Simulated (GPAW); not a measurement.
### How the form of the self-energy moves the gap of AlGaP2 (P-4m2)

Symmetry: P-4m2, No. 115, tetragonal system. Conventional cell: a = 3.865 Å, b = 3.865 Å, c = 5.456 Å, α = 90.00°, β = 90.00°, γ = 90.00°. Al has 4 P at 2.36 Å nearest. Nearest to Ga lie 4 P at 2.37 Å. Nearest to P lie 2 Al at 2.36 Å and 2 Ga at 2.37 Å. Farther neighbours are not listed.

```xyz
4
Lattice="3.8655 0.0000 0.0000 0.0000 3.8655 0.0000 0.0000 0.0000 5.4556" Properties=species:S:1:pos:R:3 pbc="T T T"
Al    1.9327    1.9327    2.7278
Ga    0.0000    0.0000    0.0000
P     0.0000    1.9327    1.3660
P     1.9327    0.0000    4.0896
```

```
method                                  : DFT, LDA, plane waves, PAW (and 3 further levels or steps)
program                                 : GPAW 26.7.0
settings of one run                     : cutoff 450 eV, GPAW PAW setups 1.2.1 data release, 4×4×2 k-mesh, nbands 384
cost                                    : 6 runs, 6.9 min in all on 4 MPI ranks of Arm Neoverse V1, shared host (the runs of this entry)
notes                                   : The cell and positions are those that the Materials Project relaxed with its own functionals (PBE, PBE+U or r2SCAN), kept fixed. Limits: no spin-orbit coupling. Bands and cutoff are finite, so the gap is not at the basis limit. The miss can reach some tenths of an eV and take either sign; the mesh is an error of its own. The program warns of a poor linear fit in the extrapolation of some level, so the extrapolated values are rough. The 4×4×2 mesh is coarse for this cell, which bears on the long-range parts of exchange and screening.
G0W0, Godby-Needs plasmon pole          : 2.107 eV
one-shot HSE06                          : 2.341 eV
G0W0, extrapolated in the cutoff        : 2.293 eV
one-shot PBE0                           : 2.963 eV
G0W0, full frequency, Hilbert transform : 2.140 eV
known limits                            : not at the basis limit; no spin-orbit coupling; coarse k mesh
```

One-shot HSE06: +0.234 eV against G0W0, Godby-Needs plasmon pole. G0W0, extrapolated in the cutoff: +0.186 eV against G0W0, Godby-Needs plasmon pole, at other bands or cutoff, so not like for like.

[Paths, hosts, dates, memory and timing lines, banners, echoed tables and standing remarks are left out of the program output.]

[Logs are printed without paths, hosts, clocks, repeated set-up lines and the standing remarks that a program may print on its own settings, such as how far it seeks lower states.]

[Runs of the session that timed out or met a known fault of the program may be left out.]

[Hosts, paths, dates, database ids (printed as entryN), source tags and the programs' standing remarks are cut or masked in the printed files.]
